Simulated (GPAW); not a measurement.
# Calculated records

```json
{"subject": "A GW chain in GPAW: CaS (Oldhamite)", "lattice_ang": [[-0.0, 2.843, 2.843], [2.843, -0.0, 2.843], [2.843, 2.843, -0.0]], "atoms": [["Ca", 0.0, 0.0, 0.0], ["S", 0.5, 0.5, 0.5]], "method": "DFT, LDA, plane waves, PAW (and 1 further level or step)", "program": "GPAW 26.7.0", "settings_of_one_run": "cutoff 450 eV, GPAW PAW setups 1.2.1 data release, 4×4×4 k-mesh, nbands 155", "cost": "4 runs, 40 s in all on 4 MPI ranks of Arm Neoverse V1, shared host (the runs of this entry)", "notes": "The database entry behind the starting cell differs from later determinations by our own check (0.1 to 0.3 % short, probably kX units). The cell and positions come from the Crystallography Open Database and are kept as given unless a step says otherwise. Bands and cutoff are finite, so the gap is not at the basis limit. The miss can reach some tenths of an eV and take either sign; the mesh is an error of its own. The 4×4×4 mesh is coarse for this cell, which bears on the long-range parts of exchange and screening.", "results": {"lda_gap": "2.16 eV, indirect", "g0w0_gap_on_the_mesh": "4.13 eV", "gw_settings": "4×4×4 mesh, 145 bands, screening to 125 eV, Godby-Needs plasmon pole", "known_limits": "not at the basis limit; coarse k mesh"}}
```

[Paths, hosts, dates, memory and timing lines, banners, echoed tables and standing remarks are left out of the program output.]

[Logs are printed without paths, hosts, clocks, repeated set-up lines and the standing remarks that a program may print on its own settings, such as how far it seeks lower states.]

[Runs of the session that timed out or met a known fault of the program may be left out.]

[Hosts, paths, dates, database ids (printed as entryN), source tags and the programs' standing remarks are cut or masked in the printed files.]
